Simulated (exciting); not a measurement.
# Mg K-edge absorption of MgF2, all-electron BSE, part 2 of 2

How far do the exchange and direct terms reshape the Mg K edge of MgF2?

exciting sodium; X-ray absorption, core-level Bethe-Salpeter equation, exchange and statically screened direct term, Tamm-Dancoff, all-electron LAPW+lo LDA.

So far. Step 3 (A richer basis for the empty states): Against the first ground state the total energy moves by -10 meV an atom and the gap by -0.01 eV.

### Step 4. Screening, kernels and BSE for Mg atom 1

The absorber has 6 F at 1.95 Å (distorted octahedral, site symmetry -3).

File input.xml:

```
<input>
  <title>MgF2</title>
  <structure speciespath="." autormt="false" epslat="1.0e-5">
    <crystal>
      <basevect>8.9979309408 0.0000000000 0.0000000000</basevect>
      <basevect>0.0000000000 8.9979309408 0.0000000000</basevect>
      <basevect>0.0000000000 0.0000000000 8.9979309408</basevect>
    </crystal>
    <species speciesfile="Mg.xml" rmt="2.068">
      <atom coord="0.0000000000 0.5000000000 0.5000000000"/>
      <atom coord="0.5000000000 0.5000000000 0.0000000000"/>
      <atom coord="0.5000000000 0.0000000000 0.5000000000"/>
      <atom coord="0.0000000000 0.0000000000 0.0000000000"/>
    </species>
    <species speciesfile="F.xml" rmt="1.499">
      <atom coord="0.3451000000 0.1549000000 0.8451000000"/>
      <atom coord="0.1549000000 0.8451000000 0.3451000000"/>
      <atom coord="0.8451000000 0.3451000000 0.1549000000"/>
      <atom coord="0.6549000000 0.6549000000 0.6549000000"/>
      <atom coord="0.6549000000 0.8451000000 0.1549000000"/>
      <atom coord="0.8451000000 0.1549000000 0.6549000000"/>
      <atom coord="0.1549000000 0.6549000000 0.8451000000"/>
      <atom coord="0.3451000000 0.3451000000 0.3451000000"/>
    </species>
  </structure>
  <groundstate do="skip" xctype="LDA_PW" ngridk="3 3 3" rgkmax="6.5" gmaxvr="14" nempty="8" swidth="0.001" maxscl="100" epsengy="1e-5"/>
  <xs xstype="BSE" ngridk="3 3 3" ngridq="3 3 3" vkloff="0.097 0.273 0.493" rgkmax="6.5" nempty="41" gqmax="3" lmaxapwwf="5" lmaxemat="2" broad="0.01654" tevout="true">
    <energywindow intv="45.544 47.161" points="440"/>
    <screening screentype="full" nempty="68"/>
    <BSE xas="true" xasspecies="1" xasatom="1" xasedge="K" bsetype="singlet" nstlxas="1 37"/>
    <qpointset>
      <qpoint>0 0 0</qpoint>
    </qpointset>
    <plan>
      <doonly task="xsgeneigvec"/>
      <doonly task="writepmatxs"/>
      <doonly task="scrgeneigvec"/>
      <doonly task="scrwritepmat"/>
      <doonly task="screen"/>
      <doonly task="scrcoulint"/>
      <doonly task="exccoulint"/>
    </plan>
  </xs>
</input>
```

File input.xml for the last start (plan only):

```
  <plan>
    <doonly task="bse"/>
  </plan>
```

The run is started by

```console
$ OMP_NUM_THREADS=1 mpirun -n 2 exciting
$ OMP_NUM_THREADS=2 exciting
```

Numbers of over 12 decimals in the logs are rounded to 6 here.

The program printed:

```text
| EXCITING SODIUM started for task xsgeneigvec ( 301)                          =
One-shot GS runs for BSE calculations
One-shot GS runs for k+qmt/2 grids
Info(xsgeneigvec): Generating eigenvectors for Q-point      1
Info(xsgeneigvec): Generation of eigenvectors finished
| EXCITING SODIUM started for task writepmatxs ( 320)                          =
Info(writepmatxs): Momentum matrix elements finished
| EXCITING SODIUM started for task scrgeneigvec ( 401)                         =
One-shot GS runs for BSE calculations
One-shot GS runs for k+qmt/2 grids
Info(xsgeneigvec): Generating eigenvectors for Q-point      1
Using screening GS parameters.
Info(xsgeneigvec): Generation of eigenvectors finished
| EXCITING SODIUM started for task scrwritepmat ( 420)                         =
Info(writepmatxs): Momentum matrix elements finished
Info(scrwritepmat): Momentum matrix elements for screening finished
| EXCITING SODIUM started for task screen ( 430)                               =
Info(screenlauncher): Calculating screening for unshifted q-grid.
Info(screenlauncher): Number of q points:       4
Info(screenlauncher): lowest (partially)  unoccupied state:     49
Info(screenlauncher): highest (partially) occupied state  :     48
Info(screenlauncher): number of occupied states considered:   48
Info(screenlauncher): number of unoccupied states considered:   69
Info(screenlauncher): Starting loop over q-points
Info(screenlauncher): Screening for unshifted q-grid finished
Info(screenlauncher): Screening finished
| EXCITING SODIUM started for task scrcoulint ( 440)                           =
Info(scrcoulintlauncher): Setting up screened Coulomb interaction matrix W.
Info(scrcoulintlauncher): Using momentum transfer vectors from list :   1 to  1
Info(scrcoulintlauncher): Calculating screened Coulomb interaction matrix W
Info(scrcoulintlauncher): Momentum transfer list index: iqmt=  1
Info(scrcoulintlauncher): Momentum transfer: vqmtl=   0.000   0.000   0.000
Info(scrcoulintlauncher): Calculating RR block of W
Info(scrcoulint): Inspecting occupations...
Info(setranges_modxs): Number of non-reduced k-points:       27
Info(setranges_modxs): Number of states considered:       90
Info(setranges_modxs): Number of (partially) occupied states:        2
Info(setranges_modxs): Highest (partially) occupied states:       48
Info(setranges_modxs): Number of (partially) unoccupied states:       42
Info(setranges_modxs): Lowest (partially) unoccupied states:       49
Info(scrcoulint): Selecting transitions...
Info(select_transitions): Inspecting transitions in the  band interval:
  lowest occupied state:   1
  highest occupied state:   2
  lowest unoccupied state:  49
  highest unoccupied state:  85
  Opening gap with a scissor of:      0.000/H      0.000/eV
Info(select_transitions): Number of participating transitions:    1998
Info(scrcoulint): Size of file SCCLI will be about     0.030844 GB
Info(scrcoulint): Using q-grid
Info(scrcoulint): Number of reduced q-points:      4
Info(scrcoulint): Number of non-reduced q-points:     27
Info(scrcoulint): Calculating W(G1,G2,qr) fourier coefficients
Info(scrcoulint): Calculating W matrix elements
Info(scrcoulintlauncher): Screened coulomb interaction finished for iqmt=   1
| EXCITING SODIUM started for task exccoulint ( 441)                           =
Info(exccoulintlauncher): Setting up exchange interaction matrix V.
Info(exccoulintlauncher): Using momentum transfer vectors from list :   1 to  1
Info(exccoulintlauncher):Calculating exchange interaction matrix V
Info(exccoulintlauncher): Momentum transfer list index: iqmt=  1
Info(exccoulintlauncher): Momentum transfer: vqmtl=   0.000   0.000   0.000
Info(exccoulintlauncher): Calculating RR block of V
Info(exccoulint): Inspecting occupations...
Info(setranges_modxs): Number of non-reduced k-points:       27
Info(setranges_modxs): Number of states considered:       90
Info(setranges_modxs): Number of (partially) occupied states:        2
Info(setranges_modxs): Highest (partially) occupied states:       48
Info(setranges_modxs): Number of (partially) unoccupied states:       42
Info(setranges_modxs): Lowest (partially) unoccupied states:       49
Info(exccoulint): Selecting transitions...
Info(select_transitions): Inspecting transitions in the  band interval:
  lowest occupied state:   1
  highest occupied state:   2
  lowest unoccupied state:  49
  highest unoccupied state:  85
  Opening gap with a scissor of:      0.000/H      0.000/eV
Info(select_transitions): Number of participating transitions:    1998
Info(exccoulint): Size of file EXCLI will be about     0.030844 GB
Info(exccoulint): Generating plane wave matrix elements for momentum transfer iqmt=   1
  Timing (in seconds)	   :     764.375
Info(exccoulint): Generating V matrix elements
Info(exccoulint): Zeroing Coulomb potential at G+qmt index:  1
Info(exccoulintlauncher): Exchange interaction finished for iqmt=   1
| EXCITING SODIUM started for task bse ( 445)                                  =
Info(bselauncher): Init time:    0.568501
Info(bselauncher): Setting up and diagonalizing BSE Hamiltonian.
Info(bselauncher): Using momentum transfer vectors from list :   1 to  1
Info(bselauncher): Distributing qmt-points over   1 processes.
Info(bselauncher): BSE type: singlet
Info(bselauncher): Momentum transfer list index: iqmt=  1
Info(bselauncher): Momentum transfer: vqmtl=   0.000   0.000   0.000
Info(bse): Inspecting occupations...
Info(setranges_modxs): Number of non-reduced k-points:       27
Info(setranges_modxs): Number of states considered:       90
Info(setranges_modxs): Number of (partially) occupied states:        2
Info(setranges_modxs): Highest (partially) occupied states:       48
Info(setranges_modxs): Number of (partially) unoccupied states:       42
Info(setranges_modxs): Lowest (partially) unoccupied states:       49
Info(select_transitions): Inspecting transitions in the  band interval:
  lowest occupied state:   1
  highest occupied state:   2
  lowest unoccupied state:  49
  highest unoccupied state:  85
  Opening gap with a scissor of:      0.000/H      0.000/eV
Info(select_transitions): Number of participating transitions:    1998
Info(bse): Selecting transitions...
Info(bse):bsegap (eV):  1251.770144
Info(bse): Assembling BSE matrix
  RR/RA blocks of global BSE-Hamiltonian:
  Size of the Hamiltonian:    1998
  Number of k-points:      27
  Distributing matrix to   1 processes
  Local matrix shape   1998 x  1998
Info(bse): max local RAM needed for BSE matrices ~     0.059485 GB
Info(setup_bse_block): Setting up RR part of hamiltonian
Info(setup_bse_block): Singlet spin state
Info(bse): Diagonalizing RR Hamiltonian (TDA)
Info(bse): Invoking Lapack routine ZHEEVR
      1998 eigen solutions found in the interval:
         i1=       1 i2=    1998
Info(bse): Writing excition energies and oscillator strengths to text file.
Info(makespectrum_dist): Making spectrum using formula for coupling with time reversed AR basis.
Info(makespectrum_dist): Using formalism for vanishing momentum transfer.
Info(writederived): Writing quantities derived from the macroscopic dielectric function.
Info(bselauncher): Spectrum finished for iqmt=  1
Info(bselauncher): All done for BSE type singlet
```

The job ended after 26 min (2 MPI ranks of Arm Neoverse V2, shared host).

Wall time by task: xsgeneigvec 46 s, writepmatxs 12 s, scrgeneigvec 46 s, scrwritepmat 11 s, screen 4.2 min, scrcoulint 7.1 min, exccoulint 13 min, bse 8.1 s.

The Mg K spectrum of Mg atom 1 (energy from the Kohn–Sham onset, core level to the lowest empty state found on the meshes used, 1251.32 eV; the ground-state mesh sets it, and the shifted mesh has its lowest transition 0.45 eV above it; Im ε scaled to the maximum of the singlet run; cut below the end of the band set):

| E (eV) | Im ε |
| --- | --- |
| -4.5 | 0.02 |
| -4.0 | 0.03 |
| -3.5 | 0.04 |
| -3.0 | 0.04 |
| -2.5 | 0.06 |
| -2.0 | 0.08 |
| -1.5 | 0.12 |
| -1.0 | 0.23 |
| -0.5 | 0.47 |
| 0.0 | 0.79 |
| 0.5 | 1.00 |
| 1.0 | 0.96 |
| 1.5 | 0.99 |
| 2.0 | 0.88 |
| 2.5 | 0.83 |
| 3.0 | 0.80 |
| 3.5 | 0.70 |
| 4.0 | 0.63 |
| 4.5 | 0.66 |
| 5.0 | 0.66 |
| 5.5 | 0.74 |
| 6.0 | 0.69 |
| 6.5 | 0.53 |
| 7.0 | 0.50 |
| 7.5 | 0.59 |
| 8.0 | 0.57 |
| 8.5 | 0.54 |
| 9.0 | 0.48 |
| 9.5 | 0.44 |
| 10.0 | 0.34 |
| 10.5 | 0.28 |
| 11.0 | 0.24 |
| 11.5 | 0.21 |
| 12.0 | 0.18 |
| 12.5 | 0.17 |
| 13.0 | 0.21 |
| 13.5 | 0.24 |
| 14.0 | 0.17 |
| 14.5 | 0.14 |
| 15.0 | 0.14 |
| 15.5 | 0.16 |
| 16.0 | 0.19 |
| 16.5 | 0.20 |
| 17.0 | 0.18 |

Maxima (height): 0.5 eV (1.00), 1.4 eV (1.00), 5.7 eV (0.77), 7.6 eV (0.60), 13.4 eV (0.24) and 16.3 eV (0.20).

The Hamiltonian has 1998 rows. The lowest groups of eigenvalues and the brightest ones, on the scale above (the program counts from the shifted mesh's onset, 0.45 eV higher). Core spinors bring spin-forbidden partners, so dark means forbidden by spin or by symmetry, and the shifted mesh splits states that symmetry would keep together:

| energy (eV) | states within 10 meV | relative strength |
| --- | --- | --- |
| -2.401 | 2 | dark |
| -0.647 | 2 | 0.15 |
| -0.546 | 2 | 0.087 |
| -0.230 | 2 | 0.71 |
| -0.067 | 2 | 0.16 |
| 0.015 | 2 | 0.56 |
| 0.279 | 2 | 0.47 |
| 0.444 | 2 | 1.00 |
| 1.230 | 2 | 0.70 |
| 1.508 | 2 | 0.78 |
| 2.756 | 2 | 0.44 |

### Step 5. Independent particles

Edit input.xml of step 4 so:

```diff
@@ -29,3 +29,3 @@
     <screening screentype="full" nempty="68"/>
-    <BSE xas="true" xasspecies="1" xasatom="1" xasedge="K" bsetype="singlet" nstlxas="1 37"/>
+    <BSE xas="true" xasspecies="1" xasatom="1" xasedge="K" bsetype="IP" nstlxas="1 37"/>
     <qpointset>
@@ -34,9 +34,3 @@
     <plan>
-      <doonly task="xsgeneigvec"/>
-      <doonly task="writepmatxs"/>
-      <doonly task="scrgeneigvec"/>
-      <doonly task="scrwritepmat"/>
-      <doonly task="screen"/>
-      <doonly task="scrcoulint"/>
-      <doonly task="exccoulint"/>
+      <doonly task="bse"/>
     </plan>
```

The run is started by

```console
$ OMP_NUM_THREADS=2 exciting
```

The program printed:

```text
| EXCITING SODIUM started for task bse ( 445)                                  =
Info(bselauncher): Init time:    0.564481
Info(bselauncher): Setting up and diagonalizing BSE Hamiltonian.
Info(bselauncher): Using momentum transfer vectors from list :   1 to  1
Info(bselauncher): Distributing qmt-points over   1 processes.
Info(bselauncher): BSE type: IP
Info(bselauncher): Momentum transfer list index: iqmt=  1
Info(bselauncher): Momentum transfer: vqmtl=   0.000   0.000   0.000
Info(bse): Inspecting occupations...
Info(setranges_modxs): Number of non-reduced k-points:       27
[...]
highest unoccupied state:  85
  Opening gap with a scissor of:      0.000/H      0.000/eV
Info(select_transitions): Number of participating transitions:    1998
Info(bse): Selecting transitions...
Info(bse):bsegap (eV):  1251.770144
Info(bse): IP requested, nothing much to do
Info(bse): Writing excition energies and oscillator strengths to text file.
Info(makespectrum_dist): Making spectrum using formula for coupling with time reversed AR basis.
Info(makespectrum_dist): Using formalism for vanishing momentum transfer.
Info(writederived): Writing quantities derived from the macroscopic dielectric function.
Info(bselauncher): Spectrum finished for iqmt=  1
Info(bselauncher): All done for BSE type IP
```

Elapsed: 1.5 s, on 2 threads.

Maxima (height): 6.7 eV (0.51), 8.3 eV (0.46), 12.6 eV (1.19) and 15.3 eV (0.59). Against the singlet run the r.m.s. difference is 98 %. Moving the earlier curve by +6.9 eV leaves 46 %. The highest maximum lies at 12.6 eV (1.19), against 1.4 eV (1.00).

### Step 6. Exchange alone

Edit input.xml of step 5 so:

```diff
@@ -29,3 +29,3 @@
     <screening screentype="full" nempty="68"/>
-    <BSE xas="true" xasspecies="1" xasatom="1" xasedge="K" bsetype="IP" nstlxas="1 37"/>
+    <BSE xas="true" xasspecies="1" xasatom="1" xasedge="K" bsetype="RPA" nstlxas="1 37"/>
     <qpointset>
```

The run is started by

```console
$ OMP_NUM_THREADS=2 exciting
```

The program printed:

```text
| EXCITING SODIUM started for task bse ( 445)                                  =
Info(bselauncher): Init time:    0.551813
Info(bselauncher): Setting up and diagonalizing BSE Hamiltonian.
Info(bselauncher): Using momentum transfer vectors from list :   1 to  1
Info(bselauncher): Distributing qmt-points over   1 processes.
Info(bselauncher): BSE type: RPA
Info(bselauncher): Momentum transfer list index: iqmt=  1
Info(bselauncher): Momentum transfer: vqmtl=   0.000   0.000   0.000
Info(bse): Inspecting occupations...
Info(setranges_modxs): Number of non-reduced k-points:       27
[...]
Info(setup_bse_block): Setting up RR part of hamiltonian
Info(setup_bse_block): Using RPA approximation
Info(bse): Diagonalizing RR Hamiltonian (TDA)
Info(bse): Invoking Lapack routine ZHEEVR
      1998 eigen solutions found in the interval:
         i1=       1 i2=    1998
Info(bse): Writing excition energies and oscillator strengths to text file.
Info(makespectrum_dist): Making spectrum using formula for coupling with time reversed AR basis.
Info(makespectrum_dist): Using formalism for vanishing momentum transfer.
Info(writederived): Writing quantities derived from the macroscopic dielectric function.
Info(bselauncher): Spectrum finished for iqmt=  1
Info(bselauncher): All done for BSE type RPA
```

Wall time 9 s (2 threads).

Maxima (height): 6.7 eV (0.50), 8.3 eV (0.46), 12.7 eV (1.19) and 15.3 eV (0.59). The spectrum is that of the independent-particle run within 1 %.

### Step 7. Local-field cutoff

Changed against the first singlet run: cutoff of the screened term (bohr⁻¹) from 3 to 4.

Edit input.xml of step 6 so:

```diff
@@ -26,6 +26,6 @@
   <groundstate do="skip" xctype="LDA_PW" ngridk="3 3 3" rgkmax="6.5" gmaxvr="14" nempty="8" swidth="0.001" maxscl="100" epsengy="1e-5"/>
-  <xs xstype="BSE" ngridk="3 3 3" ngridq="3 3 3" vkloff="0.097 0.273 0.493" rgkmax="6.5" nempty="41" gqmax="3" lmaxapwwf="5" lmaxemat="2" broad="0.01654" tevout="true">
+  <xs xstype="BSE" ngridk="3 3 3" ngridq="3 3 3" vkloff="0.097 0.273 0.493" rgkmax="6.5" nempty="41" gqmax="4" lmaxapwwf="5" lmaxemat="2" broad="0.01654" tevout="true">
     <energywindow intv="45.544 47.161" points="440"/>
     <screening screentype="full" nempty="68"/>
-    <BSE xas="true" xasspecies="1" xasatom="1" xasedge="K" bsetype="RPA" nstlxas="1 37"/>
+    <BSE xas="true" xasspecies="1" xasatom="1" xasedge="K" bsetype="singlet" nstlxas="1 37"/>
     <qpointset>
@@ -34,3 +34,5 @@
     <plan>
-      <doonly task="bse"/>
+      <doonly task="xsgeneigvec"/>
+      <doonly task="screen"/>
+      <doonly task="scrcoulint"/>
     </plan>
```

The run is started by

```console
$ OMP_NUM_THREADS=1 mpirun -n 2 exciting
```

The program printed:

```text
| EXCITING SODIUM started for task xsgeneigvec ( 301)                          =
One-shot GS runs for BSE calculations
One-shot GS runs for k+qmt/2 grids
Info(xsgeneigvec): Generating eigenvectors for Q-point      1
Info(xsgeneigvec): Generation of eigenvectors finished
| EXCITING SODIUM started for task screen ( 430)                               =
Info(screenlauncher): Calculating screening for unshifted q-grid.
Info(screenlauncher): Number of q points:       4
Info(screenlauncher): lowest (partially)  unoccupied state:     49
Info(screenlauncher): highest (partially) occupied state  :     48
Info(screenlauncher): number of occupied states considered:   48
Info(screenlauncher): number of unoccupied states considered:   69
Info(screenlauncher): Starting loop over q-points
Info(screenlauncher): Screening for unshifted q-grid finished
Info(screenlauncher): Screening finished
| EXCITING SODIUM started for task scrcoulint ( 440)                           =
Info(scrcoulintlauncher): Setting up screened Coulomb interaction matrix W.
Info(scrcoulintlauncher): Using momentum transfer vectors from list :   1 to  1
Info(scrcoulintlauncher): Calculating screened Coulomb interaction matrix W
Info(scrcoulintlauncher): Momentum transfer list index: iqmt=  1
Info(scrcoulintlauncher): Momentum transfer: vqmtl=   0.000   0.000   0.000
Info(scrcoulintlauncher): Calculating RR block of W
Info(scrcoulint): Inspecting occupations...
Info(setranges_modxs): Number of non-reduced k-points:       27
Info(setranges_modxs): Number of states considered:       90
Info(setranges_modxs): Number of (partially) occupied states:        2
Info(setranges_modxs): Highest (partially) occupied states:       48
Info(setranges_modxs): Number of (partially) unoccupied states:       42
Info(setranges_modxs): Lowest (partially) unoccupied states:       49
Info(scrcoulint): Selecting transitions...
Info(select_transitions): Inspecting transitions in the  band interval:
  lowest occupied state:   1
  highest occupied state:   2
  lowest unoccupied state:  49
  highest unoccupied state:  85
  Opening gap with a scissor of:      0.000/H      0.000/eV
Info(select_transitions): Number of participating transitions:    1998
Info(scrcoulint): Size of file SCCLI will be about     0.030844 GB
Info(scrcoulint): Using q-grid
Info(scrcoulint): Number of reduced q-points:      4
Info(scrcoulint): Number of non-reduced q-points:     27
```

Elapsed: 14 min, on 2 MPI ranks.

The run was cut off at its time limit.

### Step 8. The levels of theory side by side

| level | curve passes 0.15 (eV) | highest maximum (eV) | its height |
| --- | --- | --- | --- |
| IP | 3.9 | 12.6 | 1.19 |
| RPA | 3.9 | 12.7 | 1.19 |
| singlet | -1.3 | 1.4 | 1.00 |

| E (eV) | IP | RPA | singlet |
| --- | --- | --- | --- |
| -4.0 | 0.01 | 0.01 | 0.03 |
| -3.0 | 0.01 | 0.01 | 0.04 |
| -2.0 | 0.01 | 0.01 | 0.08 |
| -1.0 | 0.01 | 0.01 | 0.23 |
| 0.0 | 0.02 | 0.02 | 0.79 |
| 1.0 | 0.03 | 0.03 | 0.96 |
| 2.0 | 0.05 | 0.05 | 0.88 |
| 3.0 | 0.09 | 0.09 | 0.80 |
| 4.0 | 0.16 | 0.16 | 0.63 |
| 5.0 | 0.31 | 0.31 | 0.66 |
| 6.0 | 0.45 | 0.45 | 0.69 |
| 7.0 | 0.49 | 0.49 | 0.50 |
| 8.0 | 0.45 | 0.45 | 0.57 |
| 9.0 | 0.43 | 0.43 | 0.48 |
| 10.0 | 0.49 | 0.49 | 0.34 |
| 11.0 | 0.61 | 0.60 | 0.24 |
| 12.0 | 0.95 | 0.94 | 0.18 |
| 13.0 | 1.17 | 1.17 | 0.21 |
| 14.0 | 0.60 | 0.60 | 0.17 |
| 15.0 | 0.57 | 0.57 | 0.14 |
| 16.0 | 0.43 | 0.43 | 0.19 |
| 17.0 | 0.31 | 0.31 | 0.18 |

### Step 9. Results

| Property | Result |
| --- | --- |
| absorber and edge | Mg K, atom 1 |
| surroundings | 6 F at 1.95 Å (distorted octahedral, site symmetry -3) |
| first bright state | -0.65 eV from the Kohn–Sham onset, on this mesh |
| highest maximum | 1.4 eV |
| cost of the BSE run | 26 min on 2 MPI ranks of Arm Neoverse V2, shared host; the last task ran on as many threads |

In words: Is a core exciton bound? Yes on this mesh: the first bright state (over 5 % of the brightest) lies at -0.65 eV from the Kohn–Sham onset and at -1.09 eV from the lowest bare transition of its own mesh; weaker or dark states reach down to -2.40 eV. Exchange alone changes the independent-particle spectrum by 0.6 % r.m.s. With 27 k points the binding energies are rough, and fine structure above the first lines is partly noise of the mesh. The kernel cutoff is low for a compact core orbital, so the effect of exchange is a lower bound. The zero comes from the unshifted 3×3×3 ground-state mesh; it is exact only where the band minimum lies on that mesh. The Kohn–Sham onset, 1251 eV, is no photon energy (tabulated edge of the element: 1303 eV): the scale needs a rigid shift. Bands and screening come from semilocal DFT, whose small gap overscreens. Vibrations and energy-dependent lifetimes are left out. The structure is a published determination, not relaxed.

[Banner, clock and machine lines of the logs are left out without a mark of their own.]

[Logs are printed without paths, hosts, clocks, repeated set-up lines and the standing remarks that a program may print on its own settings, such as how far it seeks lower states.]

[Hosts, paths, dates, database ids (printed as entryN), source tags and the programs' standing remarks are cut or masked in the printed files.]
